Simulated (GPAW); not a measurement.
The Na K edge of atom 4 in NaYS2 (R-3m), with 6 S at 2.91 Å (octahedral, site symmetry -3m), was computed in 3 ways: full core hole (charged cell), half core hole and no core hole. Program and functional: GPAW, LDA, Gaussian full width 0.9 eV up to 4 eV, rising linearly to 3.5 eV at 25 eV; cells of 4 and 12 atoms (the run without a hole in the smaller).

Each run is counted from its own lowest empty level or Fermi level and scaled to a mean of 1 over its first 20 eV.

| E (eV) | run 1 | run 2 | run 3 |
| --- | --- | --- | --- |
| -2.00 | 0.00 | 0.00 | 0.00 |
| -1.25 | 0.00 | 0.00 | 0.00 |
| -0.50 | 0.00 | 0.00 | 0.00 |
| 0.25 | 0.01 | 0.00 | 0.00 |
| 1.00 | 0.07 | 0.03 | 0.04 |
| 1.75 | 0.28 | 0.09 | 0.14 |
| 2.50 | 1.04 | 0.24 | 0.40 |
| 3.25 | 2.34 | 0.61 | 1.04 |
| 4.00 | 2.29 | 1.00 | 1.60 |
| 4.75 | 1.55 | 1.06 | 1.41 |
| 5.50 | 1.48 | 1.03 | 1.35 |
| 6.25 | 1.46 | 1.24 | 1.49 |
| 7.00 | 1.37 | 1.35 | 1.47 |
| 7.75 | 1.27 | 1.42 | 1.46 |
| 8.50 | 1.07 | 1.47 | 1.37 |
| 9.25 | 0.91 | 1.38 | 1.16 |
| 10.00 | 0.90 | 1.16 | 1.05 |
| 10.75 | 0.95 | 1.14 | 1.07 |
| 11.50 | 0.97 | 1.28 | 1.16 |
| 12.25 | 0.89 | 1.32 | 1.12 |
| 13.00 | 0.81 | 1.19 | 0.99 |
| 13.75 | 0.78 | 1.09 | 0.93 |
| 14.50 | 0.78 | 1.05 | 0.91 |
| 15.25 | 0.80 | 1.04 | 0.93 |
| 16.00 | 0.84 | 1.08 | 0.97 |
| 16.75 | 0.83 | 1.12 | 0.99 |
| 17.50 | 0.79 | 1.11 | 0.96 |
| 18.25 | 0.75 | 1.08 | 0.93 |
| 19.00 | 0.75 | 1.09 | 0.92 |
| 19.75 | 0.74 | 1.11 | 0.92 |
| 20.50 | 0.69 | 1.09 | 0.88 |
| 21.25 | 0.62 | 1.01 | 0.80 |
| 22.00 | 0.57 | 0.89 | 0.72 |
| 22.75 | 0.55 | 0.81 | 0.67 |
| 23.50 | 0.57 | 0.80 | 0.68 |
| 24.25 | 0.58 | 0.82 | 0.70 |
| 25.00 | 0.58 | 0.86 | 0.72 |
| 25.75 | 0.56 | 0.86 | 0.70 |
| 26.50 | 0.53 | 0.83 | 0.66 |
| 27.25 | 0.51 | 0.77 | 0.63 |
| 28.00 | 0.51 | 0.72 | 0.60 |
| 28.75 | 0.52 | 0.69 | 0.60 |
| 29.50 | 0.53 | 0.70 | 0.61 |
| 30.25 | 0.53 | 0.71 | 0.62 |
| 31.00 | 0.52 | 0.72 | 0.62 |
| 31.75 | 0.51 | 0.71 | 0.62 |

Q: Which run is which?

Run 1: full core hole (charged cell) (area from −2 to 6 eV 7.0, main maxima 3.6 eV (2.59), 11.3 eV (0.97) and 16.3 eV (0.84)). Run 2: no core hole (area from −2 to 6 eV 3.2, main maxima 4.8 eV (1.06), 8.6 eV (1.47), 12.0 eV (1.33), 17.0 eV (1.13) and 19.9 eV (1.11)). Run 3: half core hole (area from −2 to 6 eV 4.7, main maxima 4.1 eV (1.60), 6.5 eV (1.51), 11.7 eV (1.17) and 16.7 eV (0.99)). With each curve scaled to its own mean, the area from −2 to 6 eV with the hole is 7.0 against 3.2, and the centre of weight from −1 to 20 eV moves by -2.0 eV: the hole pulls the absorber's empty states down.

Measured cost of this study's runs, whether or not they are used above (GPAW, LDA, NaYS2, cutoff 500 eV), all on 4 MPI ranks of Arm Neoverse V2, shared host:

| run | atoms | k-mesh | spectrum's k-mesh | empty bands | core hole | wall time |
| --- | --- | --- | --- | --- | --- | --- |
| SCF | 4 | 7×7×7 | – | – | – | 55 s |
| core-level spectrum | 4 | 7×7×7 | 7×7×7 | 62 | – | 3.2 min |
| core-level spectrum | 12 | 3×3×3 | 4×4×4 | 178 | FCH | 7.2 min |
| core-level spectrum | 12 | 3×3×3 | 4×4×4 | 178 | HCH | 7.2 min |

[Hosts, paths, dates, database ids (printed as entryN), source tags and the programs' standing remarks are cut or masked in the printed files.]

[Lists of maxima count a maximum above −3 eV only where it reaches 4 % of the highest in the window and stands out from its surroundings by 2 % of it (1.5 % where it reaches 55 %); shoulders and weaker maxima are passed over, and of the rest the first, up to two pre-edge ones and the few strongest are named.]
